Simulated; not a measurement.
# Al_i (8-fold void) (+2) in a 80-atom cell of Al2O3 (R-3c)

Aim: the structure, spin and electronic states of Al_i (8-fold void) in Al2O3 (R-3c) with charge +2. The model is a cell of 80 host atoms with 1 Al put in.

Program: an electronic-structure code. Level of theory: plane-wave PAW DFT, PBEsol; relaxation and single points of a defect supercell at fixed charge in a uniform background. Results are calculated unless marked as measured.

### 1. Set-up

The cell holds 81 atoms: 33 Al and 48 O. Cell: a = 10.278 Å, b = 10.278 Å, c = 10.278 Å, α = 55.3°, β = 55.3°, γ = 55.3°. It derives from Al2O3 (space group R-3c). Nearest the centre at fractional (0.495, 0.496, 0.009): Al81 at 0.00 Å, Al63 at 1.93 Å, Al12 at 1.93 Å, O47 at 1.93 Å, O10 at 1.93 Å, O59 at 1.98 Å, O28 at 1.98 Å, O75 at 2.04 Å. The cell carries charge +2.

As a file:

```xyz
81
Lattice="4.7733 2.7559 8.6752 -4.7733 2.7559 8.6752 0.0000 -5.5117 8.6752" Properties=species:S:1:pos:R:3 pbc="T T T"
Al    0.0000    0.0000    8.4317
Al    0.0000    0.0000   11.0876
Al    0.0000    0.0000    1.9253
Al    0.0000    0.0000    4.5811
O     0.9268   -1.3779    5.4220
O     1.6567    0.1137    7.5908
O    -1.6567   -0.1137    5.4220
O     0.7299    1.4916    5.4220
O    -0.7299   -1.4916    7.5908
O    -0.9268    1.3779    7.5908
Al    0.0000   -2.7559   12.7694
Al    0.0000   -2.7559   15.4252
Al    0.0000   -2.7559    6.2629
Al    0.0000   -2.7559    8.9188
O     0.9268   -4.1338    9.7597
O     1.6567   -2.6422   11.9285
O    -1.6567   -2.8696    9.7597
O     0.7299   -1.2642    9.7597
O    -0.7299   -4.2475   11.9285
O    -0.9268   -1.3779   11.9285
Al   -2.3867    1.3779   12.7694
Al   -2.3867    1.3779   15.4252
Al   -2.3867    1.3779    6.2629
Al   -2.3867    1.3779    8.9188
O    -1.4598    0.0000    9.7597
O    -0.7299    1.4916   11.9285
O    -4.0434    1.2642    9.7597
O    -1.6567    2.8696    9.7597
O    -3.1166   -0.1137   11.9285
O    -3.3135    2.7559   11.9285
Al   -2.3867   -1.3779   17.1070
Al   -2.3867   -1.3779   19.7628
Al   -2.3867   -1.3779   10.6005
Al   -2.3867   -1.3779   13.2564
O    -1.4598   -2.7559   14.0973
O    -0.7299   -1.2642   16.2661
O    -4.0434   -1.4916   14.0973
O    -1.6567    0.1137   14.0973
O    -3.1166   -2.8696   16.2661
O    -3.3135    0.0000   16.2661
Al    2.3867    1.3779   12.7694
Al    2.3867    1.3779   15.4252
Al    2.3867    1.3779    6.2629
Al    2.3867    1.3779    8.9188
O     3.3135    0.0000    9.7597
O     4.0434    1.4916   11.9285
O     0.7299    1.2642    9.7597
O     3.1166    2.8696    9.7597
O     1.6567   -0.1137   11.9285
O     1.4598    2.7559   11.9285
Al    2.3867   -1.3779   17.1070
Al    2.3867   -1.3779   19.7628
Al    2.3867   -1.3779   10.6005
Al    2.3867   -1.3779   13.2564
O     3.3135   -2.7559   14.0973
O     4.0434   -1.2642   16.2661
O     0.7299   -1.4916   14.0973
O     3.1166    0.1137   14.0973
O     1.6567   -2.8696   16.2661
O     1.4598    0.0000   16.2661
Al    0.0000    2.7559   17.1070
Al    0.0000    2.7559   19.7628
Al    0.0000    2.7559   10.6005
Al    0.0000    2.7559   13.2564
O     0.9268    1.3779   14.0973
O     1.6567    2.8696   16.2661
O    -1.6567    2.6422   14.0973
O     0.7299    4.2475   14.0973
O    -0.7299    1.2642   16.2661
O    -0.9268    4.1338   16.2661
Al    0.0000    0.0000   21.4446
Al    0.0000    0.0000   24.1004
Al    0.0000    0.0000   14.9382
Al    0.0000    0.0000   17.5940
O     0.9268   -1.3779   18.4349
O     1.6567    0.1137   20.6037
O    -1.6567   -0.1137   18.4349
O     0.7299    1.4916   18.4349
O    -0.7299   -1.4916   20.6037
O    -0.9268    1.3779   20.6037
Al   -0.0052    2.6795    8.6753
```

Screening for the image-charge correction: ε∞ = (3.29, 3.29, 3.26), ε0 = (9.66, 9.66, 11.75), from a response run on this crystal (DFPT, PBEsol) at that run's own cell.

The cell's shortest repeat is 9.5 Å.

Spin is on, and the cell's moment is fixed at 1 μB.

### 2. Geometry, PBEsol

Each atom starts 0.05 Å or so off its site in a random direction. Forces are taken at one point at (¼, ¼, ¼). The cell holds 2 electrons fewer than the neutral one, with a uniform background that keeps it neutral on the whole. The electron count is odd, so at least one spin is unpaired; this run locks the moment at 1 μB.

Contents of qp2_M1.relax/input.yaml:

```yaml
crystal:
  lattice:
    - [2.38665266, 1.37793456, 4.33762254]
    - [-2.38665266, 1.37793456, 4.33762254]
    - [0.0, -2.75586912, 4.33762254]
  atoms:
    - { symbol: Al, position: [0.6479532, 0.6479532, 0.6479532] }
    - { symbol: Al, position: [0.8520468, 0.8520468, 0.8520468] }
    - { symbol: Al, position: [0.1479532, 0.1479532, 0.1479532] }
    - { symbol: Al, position: [0.3520468, 0.3520468, 0.3520468] }
    - { symbol: O, position: [0.44416831, 0.05583169, 0.75] }
    - { symbol: O, position: [0.94416831, 0.25, 0.55583169] }
    - { symbol: O, position: [0.05583169, 0.75, 0.44416831] }
    - { symbol: O, position: [0.75, 0.44416831, 0.05583169] }
    - { symbol: O, position: [0.25, 0.55583169, 0.94416831] }
    - { symbol: O, position: [0.55583169, 0.94416831, 0.25] }
  supercell: [2, 2, 2]
  defects:
    - { interstitial: { symbol: Al, position: [0.494839, 0.495925, 0.009237] } }
total_charge: 2
basis:
  ecutwfc: 420
  xc_grid: 2
hamiltonian:
  xc: pbesol
  pseudopotentials: { kind: paw, paw: { folder: soft_1 }, xc_functional: pbe }
kpoints:
  mp_grid: { grid: [1, 1, 1], shift: [0.25, 0.25, 0.25] }
magnetization:
  spin_polarized: true
  initial_magnetization: 1
  spin_locking: { lock_magnetization: hard }
scf:
  occupations: { method: fixed }
  max_iter: 100
output:
  forces: true
  charged_corrections: { epsilon: [3.29, 3.29, 3.26], static_epsilon: [9.66, 9.66, 11.75] }
relax:
  f_tol: 0.02
  max_steps: 80
  random_displacement: { amplitude: 0.05, seed: 5295 }
checkpoint:
  write: "../qp2_M1.relax.run"
  compress: false
  write_wavefunctions: true
  write_every: 100000
```

Command:

```sh
dft run input.yaml --threads 4 --pin off --max-ram 7536MiB --backend cpu --events-out ev --progress --plain --runs-dir out
```

Numbers of over 12 decimals in the logs are rounded to 6 here.

Log:

```text
[... repeated set-up lines and file paths are left out, and long positions are rounded to six places ...]
Engine: dft, aarch64-unknown-linux-gnu
Pseudopotentials: kind: paw
Pseudopotential: Al, paw, valence charge 3, recommended cutoff 420 eV (normal), soft_1/Al.paw
Pseudopotential: O, paw, valence charge 6, recommended cutoff 420 eV (normal), soft_1/O.paw
Functional definition: PBEsol
  exchange = pbesol_x
  correlation = pbesol_c
Crystal: 81 atoms, lattice volume = 684.717 Å³
Basis set: ecut = 420 eV, 13355 PW (Γ), exchange–correlation on 144×144×144 points (8 copies of the dense FFT grid, shifted against one another)
Bands: 274, of which v1, the nominal top of the filled ones, is band 193 counted from 1 (192 counted from 0)
Symmetry: 1 space group operations
k-points: 1
Non-local potential: Al, projectors of the file, l = 0: 2, l = 1: 2, l = 2: 1
Non-local potential: O, projectors of the file, l = 0: 2, l = 1: 2, l = 2: 1
PAW form: soft (Blöchl's): semilocal exchange-correlation on the pseudo side does not see the compensation charge
PAW frozen core: Al, regenerated for the run's functional, and the local potential with it (the file was generated under x = pbe(κ = 0.804, μ = 0.219515), c = pbe(β = 0.066725))
PAW frozen core: O, regenerated for the run's functional, and the local potential with it (the file was generated under x = pbe(κ = 0.804, μ = 0.219515), c = pbe(β = 0.066725))
PAW one-centre angular grid: Al, 110 points (default); XC on 64 Gauss nodes
PAW one-centre angular grid: O, 110 points (default); XC on 64 Gauss nodes
Initial density: superposition of atomic densities (chi_scale 0.1, normalization cell, long waves kept (reshape's long-wave potential 0.22 eV rms))
Starting moments: Σ|m| = 1 μB on 81 of 81 sites
Initial wavefunctions: pseudopotential atomic-orbital guess
Functional: x = pbesol(κ = 0.804, μ = 0.123457), c = pbesol(β = 0.046)
SCF iter   1: F=—  HF=-44395.338321 eV  |F-HF|=—  |Δ(HF+E_count)|=         —  Δρ=6.40e-2 (↑6.39e-2 ↓6.40e-2)  dr2=1.05e2  dr2_m=1.38e-1  M=1.000 μB ∫|m|=1.007 μB  β_m=0.30  ethr=3.10e-3  ⟨swp⟩=5.0  Hψ=1690  notcnv=0  defer=158
preconditioner: auto → Resta (q_TF=auto, 2.479 Å⁻¹)  ε∞=3.3  [insulator: Δε(μ)=1.357 eV  Ē_g=18.364 eV  n_scr=174 (ndim 8)  ℏωp=27.8 eV  f_vac=0.000  ε∞_Penn≈3.3]
spin=Collinear: Resta preconditioning applied to the charge; magnetization (m = ρ↑ − ρ↓) channel mixes plain (no charge-response kernel on spin).
SCF iter   2: F=—  HF=-44371.970699 eV  |F-HF|=—  |Δ(HF+E_count)|=    2.34e1  Δρ=3.04e-2 (↑3.04e-2 ↓3.04e-2)  dr2=2.56e1  dr2_m=7.29e-2  M=1.000 μB ∫|m|=1.013 μB  β_m=0.43  ethr=3.10e-3  ⟨swp⟩=2.0  Hψ=942  notcnv=0  defer=158
SCF iter   3: F=—  HF=-44364.854785 eV  |F-HF|=—  |Δ(HF+E_count)|=    7.12e0  Δρ=1.29e-2 (↑1.28e-2 ↓1.29e-2)  dr2=2.32e0  dr2_m=1.09e-2  M=1.000 μB ∫|m|=1.053 μB  β_m=0.69  ethr=3.10e-3  ⟨swp⟩=2.5  Hψ=819  notcnv=0  defer=158
SCF iter   4: F=—  HF=-44364.373661 eV  |F-HF|=—  |Δ(HF+E_count)|=   4.81e-1  Δρ=1.27e-3 (↑1.27e-3 ↓1.09e-3)  dr2=2.59e-2  dr2_m=2.71e-4  M=1.000 μB ∫|m|=1.055 μB  β_m=0.74  ethr=6.03e-4  ⟨swp⟩=3.0  Hψ=678  notcnv=0  defer=159
SCF iter   5: F=—  HF=-44364.379310 eV  |F-HF|=—  |Δ(HF+E_count)|=   5.65e-3  Δρ=6.62e-4 (↑6.62e-4 ↓5.44e-4)  dr2=7.25e-3  dr2_m=1.65e-4  M=1.000 μB ∫|m|=1.049 μB  β_m=0.68  ethr=6.72e-6  ⟨swp⟩=3.0  Hψ=787  notcnv=0  defer=159
SCF iter   6: F=—  HF=-44364.379570 eV  |F-HF|=—  |Δ(HF+E_count)|=   2.60e-4  Δρ=2.14e-4 (↑2.14e-4 ↓1.87e-4)  dr2=8.65e-4  dr2_m=1.29e-5  M=1.000 μB ∫|m|=1.048 μB  β_m=0.76  ethr=1.88e-6  ⟨swp⟩=2.0  Hψ=935  notcnv=0  defer=159
SCF iter   7: F=—  HF=-44364.379933 eV  |F-HF|=—  |Δ(HF+E_count)|=   3.63e-4  Δρ=1.12e-4 (↑1.12e-4 ↓8.85e-5)  dr2=2.27e-4  dr2_m=4.29e-6  M=1.000 μB ∫|m|=1.048 μB  β_m=0.69  ethr=2.25e-7  ⟨swp⟩=2.0  Hψ=784  notcnv=0  defer=159
SCF iter   8: F=—  HF=-44364.379938 eV  |F-HF|=—  |Δ(HF+E_count)|=   4.59e-6  Δρ=2.84e-5 (↑2.84e-5 ↓2.49e-5)  dr2=1.75e-5  dr2_m=1.86e-7  M=1.000 μB ∫|m|=1.048 μB  β_m=0.73  ethr=5.90e-8  ⟨swp⟩=2.5  Hψ=773  notcnv=0  defer=159
SCF iter   9: F=-44364.379941 eV  HF=-44364.379941 eV  |F-HF|=1.02e-7  |Δ(HF+E_count)|=   3.10e-6  Δρ=8.05e-6 (↑8.05e-6 ↓7.86e-6)  dr2=1.61e-6  dr2_m=2.08e-9  M=1.000 μB ∫|m|=1.048 μB  ethr=2.60e-9  ⟨swp⟩=3.0  Hψ=1230  notcnv=0
SCF 1 converged in 9 iterations: F = -44364.379941 eV  dr2 = 1.61e-6
  greatest PAW one-centre occupation: 0.873 electrons in one spin orbital (limit 2), on the O atom at site 9 (counted from 0), in its partial waves of l = 0
relax step   1: F+E_penalty+E_count = -44364.37994056 eV  Δ(F+E_penalty+E_count) = +0.000e0 eV  max|allowed force component| = 1.499e1 eV/Å  Δτ_max = 0.0000 Å  (9 SCF iters, dr2 threshold 1.00e-5 eV, accepted)
[... the SCF cycles and remarks between the steps are left out from here to the last step ...]
relax step   2: F+E_penalty+E_count = -44369.31436582 eV  Δ(F+E_penalty+E_count) = -4.934e0 eV  max|allowed force component| = 7.299e0 eV/Å  Δτ_max = 0.1892 Å  (6 SCF iters, dr2 threshold 1.00e-4 eV, accepted)
relax step   3: F+E_penalty+E_count = -44371.98129609 eV  Δ(F+E_penalty+E_count) = -2.667e0 eV  max|allowed force component| = 1.259e0 eV/Å  Δτ_max = 0.2000 Å  (7 SCF iters, dr2 threshold 1.00e-4 eV, accepted)
relax step   4: F+E_penalty+E_count = -44372.28201680 eV  Δ(F+E_penalty+E_count) = -3.007e-1 eV  max|allowed force component| = 1.296e-1 eV/Å  Δτ_max = 0.1199 Å  (5 SCF iters, dr2 threshold 9.91e-5 eV, accepted)
relax step   5: F+E_penalty+E_count = -44372.28502758 eV  Δ(F+E_penalty+E_count) = -3.011e-3 eV  max|allowed force component| = 1.376e-2 eV/Å  Δτ_max = 0.0071 Å  (5 SCF iters, dr2 threshold 1.05e-6 eV, accepted)
iter 1 solved again at ethr=6.24e-11 eV; its pass at ethr=3.10e-3 eV (dr2=2.40e-7 eV) is discarded
SCF iter   1: F=—  HF=-44372.285028 eV  |F-HF|=—  |Δ(HF+E_count)|=         —  Δρ=3.61e-6 (↑3.61e-6 ↓3.34e-6)  dr2=2.42e-7  dr2_m=5.44e-10  M=1.000 μB ∫|m|=1.020 μB  β_m=0.30  ethr=6.24e-11  ⟨swp⟩=1.0  Hψ=1246  notcnv=0  defer=152
SCF iter   2: F=-44372.285028 eV  HF=-44372.285028 eV  |F-HF|=2.14e-8  |Δ(HF+E_count)|=   4.40e-8  Δρ=1.58e-6 (↑1.58e-6 ↓1.44e-6)  dr2=5.36e-8  dr2_m=3.01e-10  M=1.000 μB ∫|m|=1.020 μB  ethr=2.60e-11  ⟨swp⟩=2.0  Hψ=1464  notcnv=0
SCF 6 converged in 2 iterations: F = -44372.285028 eV  dr2 = 5.36e-8
relax step   6: F+E_penalty+E_count = -44372.28502768 eV  Δ(F+E_penalty+E_count) = -1.060e-7 eV  max|allowed force component| = 1.378e-2 eV/Å  Δτ_max = 0.0000 Å  (2 SCF iters, accepted)
NSCF: frozen V_eff on 1 k-points
the band table was solved once a step of the walk had ended and its energy, with any forces and stress, was formed, with the checks that follow a solve (2852 applications of the Hamiltonian). They found nothing against the state; [...]
SCF converged after 2 iterations
Magnetization: 1.0000 μB (193.0000 up, 192.0000 down)
Absolute magnetization: 1.0205 μB (∫|ρ↑−ρ↓|, with the PAW one-centre terms)
Spin contamination: 0.0001 ħ² per cell (⟨S²⟩ above its minimum at these occupations)
Per-site moments (μB) at R_I (Å): [(0.00486133, 0.746764), (0.003933, 0.755900), (0.00326954, 0.759731), [... 78 left out ...]
Free energy (F): -44372.285028 eV
Harris-Foulkes:  -44372.285028 eV  (|F-HF|=2.14e-8)
Internal energy: -44372.285028 eV  (E = F + TS)
E sigma→0 (E₀):  -44372.285028 eV
Fermi energy:    13.864782 (↑ 13.864782, ↓ 7.666074) eV
--- Per-component energies (eV) ---
  E_band       = 519.021860
  E_kinetic    = 9113.474864
  E_local      = -15648.571951  (includes V_loc(G=0)·N_el)
  E_nonlocal   = 2835.496425
  E_hartree    = 5939.529694
  E_xc         = -4709.057728
  E_vxc        = -5432.756255  (∫ρ·V_xc dr)
  E_paw        = -22634.374423  (= ΣΔE_a)
  E_vpaw       = -2227.713237  (= ΣTr[D̂ρ^β])
  E_aug_tail   = 0.037940  (compensation charges beyond the density's cutoff)
  E_ewald      = -19271.145257
  E_core_change = 2.325409  (= ΣΔE_core)
  E_smearing   = -0.000000  (= −TS)
  E_closure    = 0.000000  (closes the sum)
  E_deformation_potential = 37.844507  (in the stress; not in F)
  Σ components = -44372.285028   (vs F -44372.285028, Δ=0.00e0)
--- Forces (eV/Å), atoms counted from 1 ---
  atom   1  Al     0.00291640    -0.00601154    -0.00307904
  atom   2  Al    -0.00579675     0.00029928    -0.00671065
  [... 7 atoms left out ...]
  atom  10  O      0.00182990     0.01058918     0.00020753
  [... 1 atom left out ...]
  atom  12  Al     0.00045066    -0.00147217    -0.01156228
  [... 15 atoms left out ...]
  atom  28  O      0.01377513    -0.00050505     0.00349005
  [... 7 atoms left out ...]
  atom  36  O      0.01027910    -0.00378506    -0.00298587
  [... 10 atoms left out ...]
  atom  47  O     -0.00776434     0.01004461     0.00327741
  [... 11 atoms left out ...]
  atom  59  O     -0.01374634    -0.00623956    -0.00246193
  [... 3 atoms left out ...]
  atom  63  Al    -0.00116545    -0.00257742     0.01249720
  [... 11 atoms left out ...]
  atom  75  O     -0.00516824    -0.01167909     0.00259868
  [... 5 atoms left out ...]
  atom  81  Al    -0.00234609    -0.00148294    -0.00639465
  max |Σ_I F_I| component: 2.92e-5 eV/Å
--- Charged-cell corrections in eV (Makov–Payne, q = +2.000 e, ε = [9.660, 9.660, 11.750]) ---
  F (periodic)     = -44372.285028  (uncorrected; the corrections below are reported, never added to it)
  E_corr1          = +0.915199  (monopole, q²α_M/2ε̄L, of the cell on which ε is isotropic)
  F Makov-Payne    = -44371.369829  (F + E_corr1; no measured alignment; for a localised charge, not one spread in a band: unchecked)
  no potential alignment in this run, which stands beside a crystal: run the host's input off dft write-host-input, and read the two finished runs by dft place-levels (neither reads a slab, a wire or a sheet, whose cell leaves a vacuum)
--- Band table (eV) ---
  k-point 0 ↑: bands = ["-11.6410", "-11.0231", "-10.6551", "-10.5124", [... 266 left out ...] "20.7266", "20.7269", "20.7645", "20.8288"]
  k-point 0 ↓: bands = ["-11.6195", "-11.0065", "-10.6391", "-10.4929", [... 266 left out ...] "20.7652", "20.7654", "20.8003", "20.8654"]
--- Relaxed structure (6 steps of the walk, 6 accepted, 0 SCFs on fresh bases) ---
  F+E_penalty+E_count = -44372.28502768 eV   max|allowed force component| = 1.378e-2 eV/Å
  atoms:
    - { symbol: Al, position: [0.318430, 0.317915, 0.332055] }
    - { symbol: Al, position: [0.424557, 0.426903, 0.428051] }
    [... 7 atoms left out ...]
    - { symbol: O, position: [0.295675, 0.464299, 0.115277] }
    [... 1 atom left out ...]
    - { symbol: Al, position: [0.410815, 0.410767, 0.910373] }
    [... 15 atoms left out ...]
    - { symbol: O, position: [0.384240, 0.704288, 0.035111] }
    [... 7 atoms left out ...]
    - { symbol: O, position: [0.464362, 0.615648, 0.795244] }
    [... 10 atoms left out ...]
    - { symbol: O, position: [0.535586, 0.384154, 0.203904] }
    [... 11 atoms left out ...]
    - { symbol: O, position: [0.615779, 0.295567, 0.963914] }
    [... 3 atoms left out ...]
    - { symbol: Al, position: [0.589162, 0.589105, 0.088690] }
    [... 11 atoms left out ...]
    - { symbol: O, position: [0.704374, 0.535503, 0.883773] }
    [... 5 atoms left out ...]
    - { symbol: Al, position: [0.500030, 0.499902, -0.000459] }
```

Elapsed: 98 s, on 4 threads of Arm Neoverse V1, shared host; peak memory 2.2 GiB; 6.4 min of CPU time.

The steps of the relaxation:

| step | energy less that of the first step (eV) | largest force component (eV/Å) |
| --- | --- | --- |
| 1 | 0.0000 | 14.9915 |
| 2 | -4.9344 | 7.2985 |
| 3 | -7.6014 | 1.2593 |
| 4 | -7.9021 | 0.1296 |
| 5 | -7.9051 | 0.0138 |
| 6 | -7.9051 | 0.0138 |

The atoms that moved most (Å, from the sites as typed, ahead of the random displacement, the mean shift of all atoms taken out):

| atom | dx | dy | dz | length |
| --- | --- | --- | --- | --- |
| Al63 | 0.000 | -0.001 | 0.395 | 0.395 |
| Al12 | 0.000 | -0.001 | -0.395 | 0.395 |
| Al64 | 0.000 | -0.001 | 0.200 | 0.200 |
| Al11 | 0.000 | -0.001 | -0.200 | 0.200 |
| O36 | 0.007 | -0.146 | 0.007 | 0.146 |
| O75 | -0.121 | -0.079 | -0.007 | 0.145 |
| O28 | 0.129 | -0.066 | -0.007 | 0.145 |
| O10 | 0.121 | 0.078 | 0.007 | 0.144 |

The largest force component ends at 0.0138 eV/Å, within the tolerance of 0.02 eV/Å. The energy fell by 7.91 eV, counted from the randomly displaced start.

Neighbours of Al81 at the end:

| atom | distance (Å) |
| --- | --- |
| O36 | 1.870 |
| O47 | 1.870 |
| O75 | 1.870 |
| O59 | 1.870 |
| O10 | 1.870 |
| O28 | 1.870 |
| Al63 | 2.320 |
| Al12 | 2.321 |

(Part 1 of 2 ends here.)

[Logs are printed without paths, hosts, clocks, repeated set-up lines and the standing remarks that a program may print on its own settings, such as how far it seeks lower states.]

[Hosts, paths, dates, database ids (printed as entryN), source tags and the programs' standing remarks are cut or masked in the printed files.]

[A defect's name tells the site on which it was built; relaxed atoms can leave that site.]

[For some hosts the program warned that the k-mesh of the response run may be too coarse for force constants and the static dielectric constant; such warnings are not shown here.]
